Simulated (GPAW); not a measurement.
# Monolayer T-PtS2: surface electronic structure

How far below the vacuum do the levels of monolayer T-PtS2 lie, and where along the normal do they sit? Spin–orbit coupling is left out of the bands unless a step names it.

Calculated with GPAW 26.7.0; DFT, PBEsol, PAW datasets of GPAW, plane waves, scalar-relativistic.

**1. The starting structure**

The cell holds 3 atoms: 2 S and 1 Pt. Its edges and angles: a = 3.543 Å, b = 3.543 Å, c = 17.288 Å, α = 90.0°, β = 90.0°, γ = 120.0°. It derives from PtS2. How the cell was made: sheets cut from a layered crystal; 1 sheet. Regions: L1, 1 atom (1 S); L2, 1 atom (1 Pt); L3, 1 atom (1 S). Vacuum lies along c.

Structure file:

```cif
data_structure
_symmetry_space_group_name_H-M 'P 1'
_symmetry_Int_Tables_number 1
_cell_length_a 3.5432
_cell_length_b 3.5432
_cell_length_c 17.2876
_cell_angle_alpha 90.000
_cell_angle_beta 90.000
_cell_angle_gamma 120.000
_cell_volume 187.96
loop_
_atom_site_label
_atom_site_type_symbol
_atom_site_fract_x
_atom_site_fract_y
_atom_site_fract_z
_atom_site_occupancy
S1 S 0.33333 0.66667 0.56616 1
Pt2 Pt 0.00000 0.00000 0.50000 1
S3 S 0.66667 0.33333 0.43384 1
```

**2. Relaxing the atoms**

Levels and vacuum steps follow bond lengths, so the atoms are relaxed first.

File run.py:

```python
import json
import numpy as np
from ase import Atoms
from ase.parallel import paropen
from gpaw import GPAW, PW, FermiDirac, Mixer, MixerDif, setup_paths
from ase.constraints import FixAtoms
from ase.optimize import BFGS

setup_paths.insert(0, '.')
atoms = Atoms(['S', 'Pt', 'S'],
              cell=[[3.5432, 0.0, 0.0], [-1.7716, 3.068501, 0.0], [0.0, 0.0, 17.287615]],
              scaled_positions=[[0.333333, 0.666667, 0.566163], [0.0, 0.0, 0.5], [0.666667, 0.333333, 0.433837]],
              pbc=(True, True, True))
params = dict(mode=PW(420),
              xc='PBEsol',
              kpts={'size': (6, 6, 1), 'gamma': True},
              occupations=FermiDirac(0.02),
              nbands=-8,
              maxiter=200,
              txt='gs.txt',
              mixer=Mixer(0.05, 8, 80))
atoms.calc = calc = GPAW(**params)
opt = BFGS(atoms, trajectory='relax.traj', logfile='relax.log')
done = opt.run(fmax=0.03, steps=45)
atoms.get_potential_energy()
ef = calc.get_fermi_level()
nk, ns = len(calc.get_ibz_k_points()), calc.get_number_of_spins()
out = dict(free=atoms.get_potential_energy(force_consistent=True), ef=ef, nel=calc.get_number_of_electrons(), cell=atoms.cell[:], frac=atoms.get_scaled_positions(wrap=False),
           eig=[[calc.get_eigenvalues(k, s) for k in range(nk)] for s in range(ns)], forces=atoms.get_forces(apply_constraint=False), done=bool(done))
out['v'] = calc.get_electrostatic_potential().mean(axis=(0, 1))
with paropen('out.json', 'w') as f:
    json.dump(out, f, default=lambda a: a.tolist())
```

Started as:

```
gpaw-setup -f PBEsol S > setup.log
gpaw-setup -f PBEsol Pt > setup.log
OMP_NUM_THREADS=1 mpirun -n 4 gpaw python run.py > run.log
```

Numbers of over 12 decimals in the logs are rounded to 6 here.

Output:

```text
__  _  _
 | _ |_)|_||  |
 |__||  | ||/\| - 26.7.0

units:  Angstrom and eV
cores:  4
OpenMP: True

Versions:

Paths:

Git-hashes:

OMP_NUM_THREADS: 1

Environment variables:
  GPAW_CPUPY:          False
  GPAW_DEBUG:          False
  GPAW_MPI_BACKEND:    cgpaw
  GPAW_MPI_OPTIONS:    None
  GPAW_NO_C_EXTENSION: False
  GPAW_NO_GPU_MPI:     False
  GPAW_TRACE:          False
  GPAW_USE_GPUS:       False

Input parameters:
  mode=PW(ecut=420.0),
  kpts=MonkhorstPack(size=(6, 6, 1), gamma=True),
  maxiter=200,
  mixer=Pulay(name='pulay', nmaxold=8, beta=0.05, weight=80, sigma=0.015, g_ss=None),
  nbands=-8,
  occupations=Occupations(name='fermi-dirac', width=0.02, fixmagmom=False),
  xc=XC(name='PBEsol')

Diagonalizing LCAO Hamiltonian
Converting LCAO to pw mode

         S

       Pt   S

Atoms  # Å, Bohr magnetons
|   | symbol |         x |        y |        z |    initial magnetic moments |
|---|--------|-----------|----------|----------|-----------------------------|
| 0 |      S | -0.000002 | 2.045668 | 9.787608 | ( 0.0000,  0.0000,  0.0000) |
| 1 |     Pt |  0.000000 | 0.000000 | 8.643807 | ( 0.0000,  0.0000,  0.0000) |
| 2 |      S |  1.771602 | 1.022833 | 7.500007 | ( 0.0000,  0.0000,  0.0000) |

Unit cell  # Å
| periodic |         x |        y |         z |   lengths |     angles |
|----------|-----------|----------|-----------|-----------|------------|
|      yes |  3.543200 | 0.000000 |  0.000000 |  3.543200 |  90.000000 |
|      yes | -1.771600 | 3.068501 |  0.000000 |  3.543200 |  90.000000 |
|      yes |  0.000000 | 0.000000 | 17.287615 | 17.287615 | 120.000002 |

Number of symmetries: 2
Symmetry operations  # r_c * U_cc + t_c -> r_c
|   | kind |            matrix            |
|---|------|------------------------------|
| 0 |  E   |  1, 0, 0,  0, 1, 0,  0, 0, 1 |
| 1 |  i   | -1, 0, 0,  0,-1, 0,  0, 0,-1 |

BZ-sampling:
  Number of BZ points: 36
  Number of IBZ points: 20

  Monkhorst-Pack size: [6, 6, 1]
  Monkhorst-Pack shift: [0.083333, 0.083333, 0.0]

K-points  # in reciprocal-cell coordinates
|     |                                coordinates |     weight |
|-----|--------------------------------------------|------------|
|   0 | (  0.00000000,   0.00000000,   0.00000000) | 0.02777778 |
|   1 | (  0.00000000,   0.16666667,   0.00000000) | 0.05555556 |
|   2 | (  0.00000000,   0.33333333,   0.00000000) | 0.05555556 |
|   3 | (  0.00000000,   0.50000000,   0.00000000) | 0.02777778 |
|   4 | (  0.16666667,  -0.33333333,   0.00000000) | 0.05555556 |
|   5 | (  0.16666667,  -0.16666667,   0.00000000) | 0.05555556 |
|   6 | (  0.16666667,   0.00000000,   0.00000000) | 0.05555556 |
|   7 | (  0.16666667,   0.16666667,   0.00000000) | 0.05555556 |
|   8 | (  0.16666667,   0.33333333,   0.00000000) | 0.05555556 |
|   9 | (  0.16666667,   0.50000000,   0.00000000) | 0.05555556 |
| ... |                                            |            |
|  19 | (  0.50000000,   0.50000000,   0.00000000) | 0.02777778 |

Plane wave coefficients: 3692
Cutoff: 420.0 eV

Spin-components: 1 (collinear spins)
Bands:           22
Projectors:      16
Spin-degeneracy: 2
Datatype:        complex128

  Storage: CPU
  Wave functions: 25_618_560 bytes (6_404_640 per core)
  Projectors: 26_783_040 bytes (6_695_760 per core)

Parallelization:
  kpt:    4
  domain: 1
  band:   1

Density:
  Valence electrons: 28.0
  Components: 1
  Grid points: [18 18 84]
  Charge: 0.0  # |e|

Potential:
  Grid points: [18 18 84]

species:
  S:
    name:    Sulfur
    Z:       16.0
    valence: 6
    core:    10
    charge:  0.0  # [|e|]
    compensation charges:
      type: gauss
      rc: 0.24  # [Å]
      lmax: 2
    cutoffs:
      filter: 1.77  # [Å]
      core: 1.66  # [Å]
    projectors
    | kind |    occ | energy [eV] | rcut [Å] |
    |------|--------|-------------|----------|
    |   3s |  2.000 |     -17.192 |    0.974 |
    |   3p |  4.000 |      -6.978 |    0.979 |
    |    s |        |      10.020 |    0.974 |
    |    p |        |      20.234 |    0.979 |
    |    d |        |       0.000 |    0.900 |

    Using partial waves for S as LCAO basis

  Pt:
    name:    Platinum
    Z:       78.0
    valence: 16
    core:    62
    charge:  0.0  # [|e|]
    compensation charges:
      type: gauss
      rc: 0.41  # [Å]
      lmax: 2
    cutoffs:
      filter: 2.26  # [Å]
      core: 2.26  # [Å]
    projectors
    | kind |    occ | energy [eV] | rcut [Å] |
    |------|--------|-------------|----------|
    |   6s |  1.000 |      -5.666 |    1.307 |
    |   5p |  6.000 |     -56.073 |    1.371 |
    |   6p |  0.000 |      -0.783 |    1.371 |
    |   5d |  9.000 |      -6.179 |    1.307 |
    |    s |        |      21.545 |    1.307 |
    |    d |        |      21.032 |    1.307 |

    Using partial waves for Pt as LCAO basis

Reference energy: -521915.989661  # eV

eigensolver:
  PPCG
  Converge bands: occupied
  niter=2

density mixing:
  Pulay-Mixer
  Linear mixing parameters: 0.05
  Old densities: 8
  Fourier metric: weight=80, sigma=0.015

occupation numbers:
  Fermi-Dirac:
    width: 0.0200  # eV

poisson solver:
  ecut: 3360.0  # eV

xc functional:
  name: PBEsol with 2 nearest neighbor stencil

Initialization done in: 1.358 s

convergence criteria:
- Maximum [total energy] change in last 3 cyles: 0.0005 eV / valence electron
- Maximum integral of absolute [dens]ity change: 0.0001 electrons / valence electron
- Maximum integral of absolute [eigenst]ate change: 4e-08 eV^2 / valence electron
maximum number of iterations: 200

SCF iterations
|iter     |     time |      energy | eigst |  dens |
|---------|----------|-------------|-------|-------|
|iter:   1|       0s |  -18.635235 | +0.37 |       |
|iter:   2|       0s |  -18.125295 | -1.20 | -1.05 |
|iter:   3|       0s |  -17.203591 | -0.93 | -1.12 |
|iter:   4|       1s |  -17.160023 | -2.29 | -1.46 |
|iter:   5|       1s |  -17.093799 | -2.53 | -1.52 |
|iter:   6|       1s |  -17.097121 | -2.51 | -2.00 |
|iter:   7|       2s |  -17.081429 | -2.86 | -2.02 |
|iter:   8|       2s |  -17.081527 | -4.27 | -2.91 |
|iter:   9|       2s |  -17.081689c| -4.46 | -3.00 |
|iter:  10|       2s |  -17.081710c| -5.09 | -3.45 |
|iter:  11|       3s |  -17.081723c| -5.43 | -3.73 |
|iter:  12|       3s |  -17.081729c| -5.81 | -4.00c|
|iter:  13|       3s |  -17.081729c| -6.45 | -4.35c|
|iter:  14|       4s |  -17.081731c| -6.32 | -4.44c|
|iter:  15|       4s |  -17.081731c| -7.11 | -5.04c|
|iter:  16|       4s |  -17.081731c| -7.45c| -5.28c|

Converged in 16 steps
SCF loop duration: 4.669 s (0.292 s/step)
[...]
|iter:   5|       6s |  -17.105129c| -4.40 | -3.10 |
|iter:   6|       6s |  -17.104980c| -4.65 | -3.12 |
|iter:   7|       6s |  -17.104953c| -5.63 | -3.45 |
|iter:   8|       7s |  -17.104947c| -6.27 | -3.63 |
|iter:   9|       7s |  -17.104947c| -7.58c| -4.31c|

Converged in 9 steps
SCF loop duration: 2.603 s (0.289 s/step)
Energy contributions relative to reference atoms: (reference = -521915.989661)

Energy contributions:
  Kinetic:           5.277769
  Coulomb:          -7.121861
  Zero:             -0.454280
  External:          0.000000
  Xc:              -14.806575
  Entropy:           0.000000
  Spinorbit:         0.000000
  ----------------------------
  Free energy:     -17.104947
  Extrapolated:    -17.104947

dipole moment: (-6.156439, -10.663264, 0.000560)  # |e|*Ang

Fermi level: -1.324
Eigenvalues  # (at kpt = [0.000, 0.000, 0.000])
| band index |      eig [eV] | occ [0-2] |
|------------|---------------|-----------|
[...]
|        ... |               |           |
[...]
Gap: 2.047 eV
Transition (v -> c):
  (s=0, k=4, n=13, [0.17, -0.33, 0.00]) -> (s=0, k=6, n=14, [0.17, 0.00, 0.00])
Direct/indirect transitions are different
Direct gap: 2.114 eV
Transition at: (s=0, k=7, n=13, [0.17, 0.17, 0.00])

Forces  # eV/Ang
|        x |        y |        z |
|----------|----------|----------|
|  0.00003 | -0.00008 |  0.77314 |  # S    0
|  0.00000 |  0.00000 |  0.00000 |  # Pt   1
| -0.00003 |  0.00008 | -0.77314 |  # S    2

Force computation time: 0.026  # s

         S

       Pt
            S

Atoms  # Å, Bohr magnetons
|   | symbol |        x |         y |        z |    initial magnetic moments |
|---|--------|----------|-----------|----------|-----------------------------|
| 0 |      S | 0.000001 |  2.045661 | 9.860283 | ( 0.0000,  0.0000,  0.0000) |
| 1 |     Pt | 0.000000 | -0.000000 | 8.643807 | ( 0.0000,  0.0000,  0.0000) |
| 2 |      S | 1.771599 |  1.022840 | 7.427332 | ( 0.0000,  0.0000,  0.0000) |

Unit cell  # Å
| periodic |         x |        y |         z |   lengths |     angles |
|----------|-----------|----------|-----------|-----------|------------|
|      yes |  3.543200 | 0.000000 |  0.000000 |  3.543200 |  90.000000 |
|      yes | -1.771600 | 3.068501 |  0.000000 |  3.543200 |  90.000000 |
|      yes |  0.000000 | 0.000000 | 17.287615 | 17.287615 | 120.000002 |

Initialization done in: 0.096 s

convergence criteria:
- Maximum [total energy] change in last 3 cyles: 0.0005 eV / valence electron
- Maximum integral of absolute [dens]ity change: 0.0001 electrons / valence electron
- Maximum integral of absolute [eigenst]ate change: 4e-08 eV^2 / valence electron
maximum number of iterations: 200

SCF iterations
|iter     |     time |      energy | eigst |  dens |
|---------|----------|-------------|-------|-------|
|iter:   1|       7s |  -17.274554 | -1.52 |       |
|iter:   2|       8s |  -17.245794 | -3.32 | -1.83 |
|iter:   3|       8s |  -17.173507 | -2.48 | -1.91 |
|iter:   4|       8s |  -17.163611 | -3.45 | -2.21 |
|iter:   5|       9s |  -17.150463 | -3.01 | -2.46 |
|iter:   6|       9s |  -17.148374 | -3.18 | -2.44 |
|iter:   7|       9s |  -17.146839c| -3.72 | -2.68 |
|iter:   8|       9s |  -17.146623c| -4.97 | -2.94 |
|iter:   9|      10s |  -17.146618c| -5.89 | -3.58 |
|iter:  10|      10s |  -17.146615c| -6.68 | -3.67 |
|iter:  11|      10s |  -17.146615c| -7.23 | -4.28c|
|iter:  12|      10s |  -17.146615c| -7.47c| -4.53c|

Converged in 12 steps
SCF loop duration: 3.409 s (0.284 s/step)
Energy contributions relative to reference atoms: (reference = -521915.989661)

Energy contributions:
  Kinetic:          -1.912465
  Coulomb:          -1.235187
  Zero:             -0.431136
  External:          0.000000
  Xc:              -13.567827
  Entropy:          -0.000000
  Spinorbit:         0.000000
  ----------------------------
  Free energy:     -17.146615
  Extrapolated:    -17.146615

dipole moment: (-6.147678, -10.648089, 0.000056)  # |e|*Ang

Fermi level: -2.136
Eigenvalues  # (at kpt = [0.000, 0.000, 0.000])
| band index |      eig [eV] | occ [0-2] |
|------------|---------------|-----------|
[...]
|        ... |               |           |
[...]
Gap: 2.033 eV
Transition (v -> c):
  (s=0, k=7, n=13, [0.17, 0.17, 0.00]) -> (s=0, k=5, n=14, [0.17, -0.17, 0.00])
Direct/indirect transitions are different
Direct gap: 2.074 eV
Transition at: (s=0, k=5, n=13, [0.17, -0.17, 0.00])

Forces  # eV/Ang
|        x |        y |        z |
|----------|----------|----------|
| -0.00000 | -0.00006 | -0.04404 |  # S    0
|  0.00000 |  0.00000 |  0.00000 |  # Pt   1
|  0.00000 |  0.00006 |  0.04404 |  # S    2

Force computation time: 0.025  # s

         S

       Pt
            S

Atoms  # Å, Bohr magnetons
|   | symbol |        x |         y |        z |    initial magnetic moments |
|---|--------|----------|-----------|----------|-----------------------------|
| 0 |      S | 0.000001 |  2.045660 | 9.857099 | ( 0.0000,  0.0000,  0.0000) |
| 1 |     Pt | 0.000000 | -0.000000 | 8.643807 | ( 0.0000,  0.0000,  0.0000) |
| 2 |      S | 1.771599 |  1.022841 | 7.430516 | ( 0.0000,  0.0000,  0.0000) |

Unit cell  # Å
| periodic |         x |        y |         z |   lengths |     angles |
|----------|-----------|----------|-----------|-----------|------------|
|      yes |  3.543200 | 0.000000 |  0.000000 |  3.543200 |  90.000000 |
|      yes | -1.771600 | 3.068501 |  0.000000 |  3.543200 |  90.000000 |
|      yes |  0.000000 | 0.000000 | 17.287615 | 17.287615 | 120.000002 |

Initialization done in: 0.094 s

convergence criteria:
- Maximum [total energy] change in last 3 cyles: 0.0005 eV / valence electron
- Maximum integral of absolute [dens]ity change: 0.0001 electrons / valence electron
- Maximum integral of absolute [eigenst]ate change: 4e-08 eV^2 / valence electron
maximum number of iterations: 200

SCF iterations
|iter     |     time |      energy | eigst |  dens |
|---------|----------|-------------|-------|-------|
|iter:   1|      11s |  -17.147144c| -4.07 |       |
|iter:   2|      11s |  -17.147056c| -5.86 | -3.10 |
|iter:   3|      11s |  -17.146835c| -4.95 | -3.17 |
|iter:   4|      12s |  -17.146804c| -5.97 | -3.48 |
|iter:   5|      12s |  -17.146766c| -5.64 | -3.74 |
|iter:   6|      12s |  -17.146756c| -6.01 | -3.73 |
|iter:   7|      13s |  -17.146756c| -7.65c| -4.13c|

Converged in 7 steps
SCF loop duration: 2.020 s (0.289 s/step)
Energy contributions relative to reference atoms: (reference = -521915.989661)

Energy contributions:
  Kinetic:          -1.573520
  Coulomb:          -1.510496
  Zero:             -0.432402
  External:          0.000000
  Xc:              -13.630338
  Entropy:          -0.000000
  Spinorbit:         0.000000
  ----------------------------
  Free energy:     -17.146756
  Extrapolated:    -17.146756

dipole moment: (-6.148372, -10.649292, -0.001464)  # |e|*Ang

Fermi level: -2.096
Eigenvalues  # (at kpt = [0.000, 0.000, 0.000])
| band index |      eig [eV] | occ [0-2] |
|------------|---------------|-----------|
[...]
|        ... |               |           |
[...]
|         14 |         0.675 |     0.000 |
|         15 |         0.675 |     0.000 |
|         16 |         2.881 |     0.000 |
|         17 |         3.103 |     0.000 |
|         18 |         3.703 |     0.000 |
|         19 |         3.972 |     0.000 |
|         20 |         5.265 |     0.000 |
|         21 |         5.762 |     0.000 |

Gap: 2.035 eV
Transition (v -> c):
  (s=0, k=7, n=13, [0.17, 0.17, 0.00]) -> (s=0, k=5, n=14, [0.17, -0.17, 0.00])
Direct/indirect transitions are different
Direct gap: 2.079 eV
Transition at: (s=0, k=5, n=13, [0.17, -0.17, 0.00])

Forces  # eV/Ang
|        x |        y |        z |
|----------|----------|----------|
| -0.00001 | -0.00004 | -0.02489 |  # S    0
|  0.00000 |  0.00000 |  0.00000 |  # Pt   1
|  0.00001 |  0.00004 |  0.02489 |  # S    2

Force computation time: 0.025  # s
```

It took 16 s on 4 MPI ranks of AMD EPYC 9R45, shared host.

The steps of the relaxation:

| step | energy less that of the first step (eV) | largest force (eV/Å) |
| --- | --- | --- |
| 1 | 0.0000 | 0.9509 |
| 2 | -0.0232 | 0.7731 |
| 3 | -0.0649 | 0.0440 |
| 4 | -0.0650 | 0.0249 |

The atoms that moved most (Å):

| atom | dx | dy | dz | length |
| --- | --- | --- | --- | --- |
| S1 | 0.000 | 0.000 | 0.069 | 0.069 |
| S3 | 0.000 | 0.000 | -0.069 | 0.069 |

The relaxed structure:

```xyz
3
Lattice="3.5432 0.0000 0.0000 -1.7716 3.0685 0.0000 0.0000 0.0000 17.2876" Properties=species:S:1:pos:R:3
S     0.0000    2.0457    9.8571
Pt    0.0000    0.0000    8.6438
S     1.7716    1.0228    7.4305
```

A gap read on the k-mesh alone can miss the band edges.

Numbers from this step:

| Item | Value |
| --- | --- |
| free energy | -17.15 eV |
| Fermi energy | -2.096 eV |
| gap on the k-mesh | 2.035 eV |
| ionisation potential, upper face | 6.353 eV |
| upper vacuum level less the lowest empty level (Kohn–Sham affinity) | 4.318 eV |
| ionisation potential, lower face | 6.353 eV |

The relaxation ends 22 meV an atom lower, with a reported largest force of 0.025 eV/Å.

(Continued in part 2 of 3.)

[Logs are printed without paths, hosts, clocks, repeated set-up lines and the standing remarks that a program may print on its own settings, such as how far it seeks lower states.]

[Hosts, paths, dates, database ids (printed as entryN), source tags and the programs' standing remarks are cut or masked in the printed files.]

[Maps of the electrostatic potential energy from the unnamed code leave out the sawtooth potential of an applied field or a dipole correction, so their vacuum need not be flat; work functions include it.]
